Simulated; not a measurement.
## Te (P3_121, 3 atoms in the cell): in-plane stress against strain, fitted and tested on a withheld row

The database entry behind the starting cell differs from later determinations by our own check (inner coordinate of an old entry), so it need not match the best structure at ambient conditions.

System: Te (P3_121, 3 atoms in the cell), 3 Te in the cell. From the study “Te (P3_121, 3 atoms in the cell) under biaxial strain in the (0001) plane, that of a and b”.

Method: DFT PBEsol, scalar-relativistic, plane waves, PAW; PAW set soft_1. Settings shared by all rows: cutoff 420 eV. 1 further member of the series met a limit of time or did not converge and is missing. Spin-orbit coupling is left out, which can matter for the heavy elements here. The PAW files were made for PBE; the program adapts parts of them to the functional of the run, but their partial waves stay those of PBE, an approximation that was not tested in this session. Only the zone centre was solved, so an instability at another wavevector cannot show here.

Stress is positive in compression; energies are extrapolated to zero smearing, and E0 is that at rest; the edges not held and the atoms are relaxed in each cell; all runs use 12×12×8 k points and Methfessel-Paxton smearing of 0.2 eV.

Computed values, one withheld:

```
strain (%)  in-plane stress (GPa)
        -4                  2.127
        -3                  1.519
        -1                  0.443
         0                  0.001
         1                 -0.381
         2                      ?
         3                 -0.986
         4                 -1.227
```

Fit the rows given and predict the in-plane stress at strain = 2 %.

**Law.** Hooke's law makes the stress proportional to the strain at first, and higher-order elasticity bends the line, so a cubic is fitted; stress is positive in compression. In symbols, σ = c0 + c1 x + c2 x² + c3 x³, x in %, with in-plane stress in GPa.

**Fit.** Least squares on 7 rows gives c0 = 0.0048462, c1 = -0.41385, c2 = 0.028117 and c3 = -3.4722e-4.

```
strain (%)  computed      fit  computed − fit
        -4     2.127   2.1323         -0.0053
        -3     1.519   1.5088          0.0102
        -1     0.443   0.4472         -0.0042
         0     0.001   0.0048         -0.0038
         1    -0.381  -0.3812          0.0002
         3    -0.986  -0.9930          0.0070
         4    -1.227  -1.2229         -0.0041
```

The slope at zero strain gives a biaxial modulus of −100 c1 = 41.4 GPa in the (0001) plane, that of a and b.

**Prediction.** At strain = 2 % the law predicts -0.7132 GPa. The computed value is -0.697 GPa, 0.0162 above the prediction (2.3 % of it). The row lies between fitted rows, so this is an interpolation. The miss is 2.8 times the rms residual of the fit, 0.0057.

Wall times in the study that this comes from, which may hold more runs than are used here (PBEsol, Te, 3 atoms, cutoff 420 eV), all on 4 threads of Intel Xeon at 2.50GHz (Skylake/Cascade Lake), shared host:

| run | k-mesh | runs | wall time |
| --- | --- | --- | --- |
| cell relaxation | 9×9×6 | 1 | 58 s |
| cell relaxation | 12×12×8 | 9 | 41 s to 1.8 min each |
| DFPT phonons | 12×12×8 | 8 | 2.8 to 3.9 min each |

[Logs are printed without paths, hosts, clocks, repeated set-up lines and the standing remarks that a program may print on its own settings, such as how far it seeks lower states.]

[Hosts, paths, dates, database ids (printed as entryN), source tags and the programs' standing remarks are cut or masked in the printed files.]
